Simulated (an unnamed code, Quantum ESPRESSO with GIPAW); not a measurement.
**Shieldings and field gradients in Zn(OH)2**

The task is to compute the NMR parameters of Zn(OH)2 site by site.

Main program and level: Quantum ESPRESSO with GIPAW 8.0dev (patched build); DFT, PBEsol, plane-wave PAW (pslibrary 1.0.0 recipes), scalar-relativistic, GIPAW; a patched development version of the program.

### Step 1. Starting point

The structure is trigonal, space group P-3m1 (No. 164). Conventional cell: a = 3.239 Å, b = 3.239 Å, c = 4.516 Å, α = 90.00°, β = 90.00°, γ = 120.00°. Nearest to Zn lie 6 O at 2.13 Å. Nearest to O lie 1 H at 0.98 Å and 3 Zn at 2.13 Å. Nearest to H lie 1 O at 0.98 Å. Farther neighbours and most contacts between anions are not listed.

The cell is a computed entry of the Materials Project; it need not be the form that is stable at ambient conditions.

This structure had its atoms relaxed beforehand (DFT, PBEsol, plane-wave PAW (pslibrary 1.0.0 recipes), Quantum ESPRESSO with GIPAW), starting from the database entry, since shieldings follow bond lengths closely.

### Step 2. The SCF step

GIPAW is a response on top of the ground state, so the wavefunctions come first. Their errors pass straight into the induced current, hence the tight threshold. No empty states are asked for: the response is solved without them. The mesh has a spacing of 0.24 Å⁻¹ at most. The PAW files were made with ld1.x from the pslibrary 1.0.0 recipes, with GIPAW reconstruction switched on.

File scf.in:

```
&control
  calculation = 'scf'
  prefix = 'x'
  outdir = './tmp/'
  pseudo_dir = './'
/
&system
  ibrav = 0
  nat = 5
  ntyp = 3
  ecutwfc = 55
  ecutrho = 330
  nbnd = 13
/
&electrons
  conv_thr = 1.0d-10
  mixing_beta = 0.7
  electron_maxstep = 100
/
ATOMIC_SPECIES
  Zn 65.380 Zn.pbesol-dn-kjpaw_psl.1.0.0-gipaw.UPF
  O 15.999 O.pbesol-n-kjpaw_psl.1.0.0-gipaw.UPF
  H 1.008 H.pbesol-kjpaw_psl.1.0.0-gipaw.UPF
CELL_PARAMETERS angstrom
  3.23932188 0.00000000 0.00000000
  -1.61966094 2.80533504 0.00000000
  0.00000000 0.00000000 4.51599900
ATOMIC_POSITIONS crystal
  Zn 0.00000000 -0.00000000 0.00000000
  O 0.33333333 0.66666667 0.22405863
  O 0.66666667 0.33333333 0.77594137
  H 0.33333333 0.66666667 0.44109578
  H 0.66666667 0.33333333 0.55890422
K_POINTS automatic
  10 10 6 0 0 0
```

The run is started by

```sh
mpirun -np 4 pw.x -nk 4 -in scf.in > scf.out
```

The program printed:

```text
using ibrav=0 with symmetry is DISCOURAGED, use correct ibrav instead

     bravais-lattice index     =            0
     lattice parameter (alat)  =       6.1214  a.u.
     unit-cell volume          =     276.9423 (a.u.)^3
     number of atoms/cell      =            5
     number of atomic types    =            3
     number of electrons       =        26.00
     number of Kohn-Sham states=           13
     kinetic-energy cutoff     =      55.0000  Ry
     charge density cutoff     =     330.0000  Ry
     scf convergence threshold =      1.0E-10
     mixing beta               =       0.7000
     number of iterations used =            8  plain     mixing
     Exchange-correlation= SLA-PW-PSX-PSC
                           (   1   4  10   8   0   0   0)
[...]
Zn               12.00    65.38000     Zn( 1.00)
     O                 6.00    15.99900     O ( 1.00)
     H                 1.00     1.00800     H ( 1.00)

     12 Sym. Ops., with inversion, found
[...]
number of k points=    72
[...]
Dense  grid:    28051 G-vectors     FFT dimensions: (  36,  36,  50)

     Smooth grid:    15239 G-vectors     FFT dimensions: (  30,  30,  45)

     Check: negative core charge=   -0.000003

     Initial potential from superposition of free atoms

     starting charge      25.9965, renormalised to      26.0000
     Starting wfcs are   19 randomized atomic wfcs

     Self-consistent Calculation

     iteration #  1     ecut=    55.00 Ry     beta= 0.70
     Davidson diagonalization with overlap
     ethr =  1.00E-02,  avg # of iterations =  2.0

     total energy              =    -325.32076743 Ry
     estimated scf accuracy    <       0.67684494 Ry

     iteration #  2     ecut=    55.00 Ry     beta= 0.70
     Davidson diagonalization with overlap
     ethr =  2.60E-03,  avg # of iterations =  5.5

     total energy              =    -325.60146553 Ry
     estimated scf accuracy    <       0.52166169 Ry

     iteration #  3     ecut=    55.00 Ry     beta= 0.70
     Davidson diagonalization with overlap
     ethr =  2.01E-03,  avg # of iterations =  1.9

     total energy              =    -325.55094054 Ry
     estimated scf accuracy    <       0.11671402 Ry

[...]
total energy              =    -325.68809076 Ry
[...]
iteration # 30     ecut=    55.00 Ry     beta= 0.70
     Davidson diagonalization with overlap
     ethr =  5.47E-12,  avg # of iterations =  9.5

     total energy              =    -325.68809076 Ry
     estimated scf accuracy    <          1.4E-09 Ry

     iteration # 31     ecut=    55.00 Ry     beta= 0.70
     Davidson diagonalization with overlap
     ethr =  5.32E-12,  avg # of iterations =  4.0

     End of self-consistent calculation
     [one-electron energies left out]

!    total energy              =    -325.68809076 Ry
     total all-electron energy =     -3891.802643 Ry
     estimated scf accuracy    <          6.9E-11 Ry

     The total energy is the sum of the following terms:
     one-electron contribution =    -106.48503015 Ry
     hartree contribution      =      77.26797369 Ry
     xc contribution           =     -62.91476813 Ry
     ewald contribution        =    -122.16331153 Ry
     one-center paw contrib.   =    -111.39295465 Ry

     convergence has been achieved in  31 iterations
[...]
JOB DONE.
```

It converged in 31 cycles to an estimated accuracy of 7e-11 Ry, on 72 irreducible k-points.

### Step 3. Shieldings

A uniform field breaks periodicity, so gipaw.x applies it as a wave of small q and takes the limit. It solves for the first-order states, builds the induced current and gets the field at each nucleus by Biot–Savart; the PAW spheres add what the smooth waves miss near the nuclei. pawproj makes the reconstruction use the PAW data sets' own projectors.

File nmr.in:

```
&inputgipaw
  job = 'nmr'
  prefix = 'x'
  tmp_dir = './tmp/'
  restart_mode = 'from_scratch'
  verbosity = 'low'
  q_gipaw = 0.01
  spline_ps = .true.
  conv_threshold = 1.0d-14
  use_nmr_macroscopic_shape = .false.
  pawproj(1) = .true.
  pawproj(2) = .true.
  pawproj(3) = .true.
/
```

The run is started by

```sh
mpirun -np 4 gipaw.x -in nmr.in > nmr.out
```

The program printed:

```text
[banner, memory and clock lines left out]
[a note of our patched build left out]

     Parallelizing q-star over 1 images

     IMPORTANT: XC functional enforced from input :
     Exchange-correlation= PBESOL
                           (   1   4  10   8   0   0   0)
     Any further DFT definition will be discarded
     Please, verify this is what you really want

     Check: negative core charge=   -0.000003
[...]
projs nearly linearly dependent: l=0  n1,n2= 1, 2  s=  0.99970544
[...]
WARNING: some symmetry operations do not permute x, y and z, so the susceptibility and the shape term are
     wrong: all shieldings move alike (in wurtzite BN nosym gave 13 and 6 ppm more at 3 and 6 points an axis).
     Run pw.x with nosym, and raise the mesh until the susceptibility stays

     alpha_pv=     38.2916 eV

     spline_ps is .false., expect some extrapolation errors

     q-space interpolation up to    66.00 Rydberg

     GIPAW job: nmr
     NMR macroscopic correction: no
[...]
Computing the magnetic susceptibility     isolve=0    ethr=  0.1000E-13
     Starting from scratch
     k-point #    1 of    72      pool #  1
[...]
End of magnetic susceptibility calculation

     f-sum rule (1st term):
           -18.7108          0.0000          0.0000
             0.0000        -18.7108          0.0000
             0.0000          0.0000        -18.7554

     f-sum rule (2nd term):
            -0.3636          0.0000          0.0000
             0.0000         -0.3636          0.0000
             0.0000          0.0000         -0.3186

     f-sum rule (should be   -19.0736):
           -19.0745          0.0000          0.0000
             0.0000        -19.0745          0.0000
             0.0000          0.0000        -19.0740

[... susceptibilities left out ...]
     Contributions to the NMR chemical shifts: -------------------------------

     Macroscopic shape contribution in ppm:                    0.00
             0.0000          0.0000          0.0000
             0.0000          0.0000          0.0000
             0.0000          0.0000          0.0000

     Core contribution in ppm:

     Atom  1  Zn  pos: (  0.000000  0.000000  0.000000)  core sigma:        2274.59
     Atom  2  O   pos: ( -0.000000  0.577350  0.312364)  core sigma:         270.50
     Atom  3  O   pos: (  0.500000  0.288675  1.081754)  core sigma:         270.50
     Atom  4  H   pos: ( -0.000000  0.577350  0.614940)  core sigma:           0.00
     Atom  5  H   pos: (  0.500000  0.288675  0.779179)  core sigma:           0.00

     Bare contribution in ppm:

     Atom  1  Zn  pos: (  0.000000  0.000000  0.000000)  bare sigma:          34.86
[...]
Atom  2  O   pos: ( -0.000000  0.577350  0.312364)  bare sigma:          54.15
[...]
Atom  3  O   pos: (  0.500000  0.288675  1.081754)  bare sigma:          54.15
[...]
Atom  4  H   pos: ( -0.000000  0.577350  0.614940)  bare sigma:          16.12
[...]
Atom  5  H   pos: (  0.500000  0.288675  0.779179)  bare sigma:          16.12
[...]
Diamagnetic contribution in ppm:

     Atom  1  Zn  pos: (  0.000000  0.000000  0.000000)  dia sigma:         215.16
[...]
Atom  2  O   pos: ( -0.000000  0.577350  0.312364)  dia sigma:          17.60
[...]
Atom  3  O   pos: (  0.500000  0.288675  1.081754)  dia sigma:          17.60
[...]
Atom  4  H   pos: ( -0.000000  0.577350  0.614940)  dia sigma:           1.01
[...]
Atom  5  H   pos: (  0.500000  0.288675  0.779179)  dia sigma:           1.01
[...]
Paramagnetic contribution in ppm:

     Atom  1  Zn  pos: (  0.000000  0.000000  0.000000)  para sigma:         846.96
[...]
Atom  2  O   pos: ( -0.000000  0.577350  0.312364)  para sigma:          78.06
[...]
Atom  3  O   pos: (  0.500000  0.288675  1.081754)  para sigma:          78.06
[...]
Atom  4  H   pos: ( -0.000000  0.577350  0.614940)  para sigma:           0.00
[...]
Atom  5  H   pos: (  0.500000  0.288675  0.779179)  para sigma:           0.00
[...]
Paramagnetic US occ-occ contribution in ppm:

     Atom  1  Zn  pos: (  0.000000  0.000000  0.000000)  para_oo sigma:          -3.07
[...]
Atom  2  O   pos: ( -0.000000  0.577350  0.312364)  para_oo sigma:          -0.78
[...]
Atom  3  O   pos: (  0.500000  0.288675  1.081754)  para_oo sigma:          -0.78
[...]
Atom  4  H   pos: ( -0.000000  0.577350  0.614940)  para_oo sigma:           0.00
[...]
Atom  5  H   pos: (  0.500000  0.288675  0.779179)  para_oo sigma:           0.00
[...]
Paramagnetic US L_R Q_R contribution in ppm:

     Atom  1  Zn  pos: (  0.000000  0.000000  0.000000)  para_lq sigma:       -1733.15
[...]
Atom  2  O   pos: ( -0.000000  0.577350  0.312364)  para_lq sigma:        -216.84
[...]
Atom  3  O   pos: (  0.500000  0.288675  1.081754)  para_lq sigma:        -216.84
[...]
Atom  4  H   pos: ( -0.000000  0.577350  0.614940)  para_lq sigma:           0.00
[...]
Atom  5  H   pos: (  0.500000  0.288675  0.779179)  para_lq sigma:           0.00
[...]
Total NMR chemical shifts in ppm: ---------------------------------------
     (adopting the Simpson convention for anisotropy and asymmetry)-----------

     Atom  1  Zn  pos: (  0.000000  0.000000  0.000000)  Total sigma:        1635.34
          1664.6823          0.0000         -0.0000
             0.0000       1664.6823         -0.0000
             0.0000         -0.0000       1576.6602

     Zn      1    anisotropy:    -88.02    eta:    0.0000
[...]
Atom  2  O   pos: ( -0.000000  0.577350  0.312364)  Total sigma:         202.69
           201.0483         -0.0000          0.0000
            -0.0000        201.0483         -0.0000
            -0.0000          0.0000        205.9735

     O       2    anisotropy:      4.93    eta:    0.0000
[...]
Atom  3  O   pos: (  0.500000  0.288675  1.081754)  Total sigma:         202.69
[... its tensor is left out ...]
     Atom  4  H   pos: ( -0.000000  0.577350  0.614940)  Total sigma:          17.13
            10.8691          0.0000         -0.0000
             0.0000         10.8691          0.0000
            -0.0000          0.0000         29.6502

     H       4    anisotropy:     18.78    eta:    0.0000
[...]
Atom  5  H   pos: (  0.500000  0.288675  0.779179)  Total sigma:          17.13
[... its tensor is left out ...]
```

The f-sum rule is met to 9.0e-4 of 19.1 (0.005 %). Converged shieldings require that this miss be small, but a small miss does not prove them. gipaw.x warns that with these symmetry operations the susceptibility and the shape term are unreliable; the other terms are not touched.

From the symmetric part of each tensor, with principal values σ11 ≤ σ22 ≤ σ33: σ_iso is their mean, the span is σ33 − σ11 and the skew 3(σ_iso − σ22)/span. (gipaw.x prints an anisotropy in another convention.)

```tsv
site	atom no.	atoms in cell	σ_iso (ppm)	span (ppm)	skew
Zn	1	1	1635	88	-1.00
O	2	2	202.7	4.9	1.00
H	4	2	17.13	18.78	1.00
```

The macroscopic shape term is switched off. For a spherical sample the valence susceptibility of this run would add about 8 ppm to every site, a rough estimate, since the susceptibility converges slowly and lacks part of the PAW terms, above all in hexagonal and trigonal cells. Differences within the crystal don't depend on it, but shieldings of different compounds can't be compared to better than a few ppm without it.

An axis of order three or more runs through Zn, O and H, so two principal values coincide and the skew is ±1. In this run the largest span is that of Zn (site symmetry -3m), with principal values 1577, 1665 and 1665 ppm. On H the most shielded direction lies along its short bond to O.

How the isotropic values are made up (ppm). The core part is that of the free atom's core; bare is the current of the smooth valence states; the last two are what the PAW spheres add to the diamagnetic and the paramagnetic current:

```tsv
site	core	bare	reconstruction, dia	reconstruction, para
Zn	2274.6	34.9	215.2	-889.3
O	270.5	54.2	17.6	-139.6
H	0.0	16.1	1.0	0.0
```

### Step 4. Field gradients

2H, 17O and 67Zn have a quadrupole moment, which couples to the field gradient and broadens the lines. The gradient is a property of the ground-state density and needs no response; it is taken from a second code that counts the whole PAW charge. C_Q = eQV_zz/h, with Q = 0.00285783 barn for 2H, -0.02558 barn for 17O, 0.122 barn for 67Zn.

This step: DFT, PBEsol, plane-wave PAW, default files (PAW set soft_2), scalar-relativistic, field gradients (unnamed code), on the same atoms.

File input.yaml:

```yaml
crystal:
  lattice:
    - [3.2393218761, 0.0, 0.0]
    - [-1.6196609381, 2.8053350358, 0.0]
    - [0.0, 0.0, 4.515999]
  atoms:
    - { symbol: Zn, position: [0.0, 0.0, 0.0] }
    - { symbol: O, position: [0.33333333, 0.66666667, 0.2240586328] }
    - { symbol: O, position: [0.66666667, 0.33333333, 0.7759413672] }
    - { symbol: H, position: [0.33333333, 0.66666667, 0.4410957831] }
    - { symbol: H, position: [0.66666667, 0.33333333, 0.5589042169] }
kpoints:
  mp_grid: { grid: [10, 10, 6] }
scf:
  occupations: { method: fixed }
hamiltonian:
  xc: pbesol
output:
  forces: false
  stress: false
  efg:
    quadrupole_moments_barn: { Zn: 0.122, O: -0.02558, H: 0.00285783 }
```

The run is started by

```sh
dft run input.yaml --threads 4 --pin off --max-ram 8192MiB --backend cpu --events-out ev --progress --plain --runs-dir out
```

The program printed:

```text
[... set-up, SCF cycles and energies left out ...]
--- PAW observables at the nuclei: V_zz in 10²¹ V/m², potentials from the cell's mean, atoms counted from 1 ---
  atom   1  Zn V_zz =    +2.680449   η = 0.0000   by run symmetry: allowed   C_q = +7.9072 MHz
  atom   2  O  V_zz =   +10.628128   η = 0.0000   by run symmetry: allowed   C_q = -6.5737 MHz
  atom   3  O  V_zz =   +10.628128   η = 0.0000   by run symmetry: allowed   C_q = -6.5737 MHz
  atom   4  H  V_zz =    +3.946081   η = 0.0000   by run symmetry: allowed   C_q = +0.2727 MHz
  atom   5  H  V_zz =    +3.946081   η = 0.0000   by run symmetry: allowed   C_q = +0.2727 MHz
[the lines on potentials at the nuclei are left out]
```

Elapsed: 1.5 s, on 4 threads; peak memory 0.4 GiB; 3.8 s of CPU time.

gipaw.x (job efg) gives them too; on PAW files it lacks the augmentation charge of neighbouring atoms. V_zz in 10²¹ V/m²:

```tsv
site	unnamed code	gipaw.x	η_Q, first	η_Q, second
Zn	2.680	1.409	0.00	0.00
O	10.628	9.645	0.00	0.00
H	3.946	6.202	0.00	0.00
```

Among gradients over 0.05 the ratio is farthest from one on H, by 57 %; the first column is used below.

Among nuclei of half-integer spin the second-order effect is largest for 67Zn on Zn (spin 5/2, C_Q 7.91 MHz): at 9.4 T it moves the centre of gravity of the MAS line by -596 ppm from δ_iso, and by a quarter of that at twice the field, by δ_Q = −(3/40)(C_Q/ν0)²(1 + η²/3)[I(I+1) − 3/4]/[I²(2I−1)²] × 10⁶ ppm with ν0 = 25.1 MHz.

### Step 5. NMR parameters by site

Spectra are read against a reference compound, and shifts rise as shieldings fall. A slope other than one corrects for the functional's tendency to overstate or understate differences of shielding. For ¹H and ⁷Li, with little paramagnetic shielding, slope and scatter come mostly from geometry, vibration and the shape term.

Reference lines, from the same functional and files: 1H: δ = (29.71 − σ) / 1.204, zero at TMS, fitted to 11 measured values, from Ca(BH4)2, Ca(OH)2, CsH2PO4, LiBH4, LiH, MgH2, NaH, NaOH and NH4H2PO4, with a scatter of 0.61 ppm r.m.s., with σ taken with the shape term of a sphere (8.3 ppm here). Kinds of site that fitted badly were split off after the misses were seen, so the scatter is that of the points kept.

Covalently bonded atoms count as neighbours within 1.18 times the sum of their radii. Otherwise a cation's neighbours lie within 1.2 times its shortest bond (1.3 for large cations, each anion's radius taken off where they differ), and an anion's are the cations that count it.

```tsv
site	atom no.	atoms in cell	surroundings	bonds (Å)	δ_iso (ppm)	C_Q (MHz)	η_Q
Zn	1	1	ZnO6	2.126	-	7.91	0.00
O	2	2	hydroxyl; 4 neighbours	0.98 to 2.13	-	-6.57	0.00
H	4	2	bound to O	0.980	3.59	0.273	0.00
```

Simulated spectrum, 1H MAS at 100 kHz, 9.4 T (400.2 MHz), lines broadened by 0.5 ppm; rigid lattice, with dipolar and J couplings left out: a single narrow line at 3.59 ppm.

Simulated spectrum: 17O fast MAS, 9.4 T (54.3 MHz), central transition to second order, lines broadened by 2.7 ppm; the axis counts ppm from the isotropic position of O, as −Δσ; rigid lattice, with dipolar and J couplings and satellite transitions left out.

offset (ppm), intensity and a bar:
```
    -13.1       0.00 
    -20.1       0.00 
    -27.1       0.02 #
    -32.5       1.00 ##############################
    -34.1       0.75 #######################
    -40.5       0.39 ############
    -47.5       0.30 #########
    -54.5       0.26 ########
    -60.9       0.24 #######
    -67.9       0.22 #######
    -74.9       0.21 ######
    -81.4       0.21 ######
    -88.4       0.20 ######
    -95.3       0.20 ######
   -102.3       0.21 ######
   -108.8       0.22 ######
   -115.8       0.23 #######
   -122.8       0.27 ########
   -129.2       0.33 ##########
   -136.2       0.73 ######################
   -136.7       0.75 ######################
   -143.2       0.05 #
   -149.6       0.04 #
   -156.6       0.04 #
   -163.6       0.03 #
   -170.6       0.03 #
   -177.0       0.03 #
   -184.0       0.03 #
   -191.0       0.03 #
   -197.5       0.03 #
   -204.4       0.03 #
   -211.4       0.03 #
   -217.9       0.03 #
   -224.9       0.00 
   -231.9       0.00 
   -238.3       0.00
```

Most prominent maxima (ppm: height): -32.5: 1.00, -136.7: 0.75.

### Step 6. Summary of results

```json
{
 "1H shift": "3.59 ppm",
 "2H size of C_Q": "0.273 MHz",
 "17O shielding without shape term": "202.7 ppm",
 "17O size of C_Q": "6.57 MHz",
 "67Zn shielding without shape term": "1635 ppm",
 "67Zn size of C_Q": "7.91 MHz"
}
```

1H has one site (bound to O), with isotropic shift 3.59 ppm. No sound run at another cutoff or mesh is at hand, so convergence rests on the f-sum rule and on experience with these files. Hydrogen's values are less sure: spans of ¹H carry errors of some ppm on PAW files, the bulk susceptibility matters on its narrow scale, and it is treated as a fixed classical nucleus at 0 K. In PBE checks against another PAW code, field gradients made this way came out 2 to 6 % larger on O (three silicas and corundum) and 10 % smaller on Al (corundum alone). This build of gipaw.x prints that it is not audited and that its numbers are no references by themselves. It also reports spline_ps as false although the input sets it; why was not traced. The sphere term behind these shifts is unreliable in hexagonal and trigonal cells, by up to a few ppm.

[Banner, clock, file and message-heading lines were taken out of the pw.x and gipaw.x logs.]

[Logs are printed without paths, hosts, clocks, repeated set-up lines and the standing remarks that a program may print on its own settings, such as how far it seeks lower states.]

[Hosts, paths, dates, database ids (printed as entryN), source tags and the programs' standing remarks are cut or masked in the printed files.]

[Where no reference line passes its bar on scatter, no shift is given, so a measured shift of this compound may stand uncompared.]
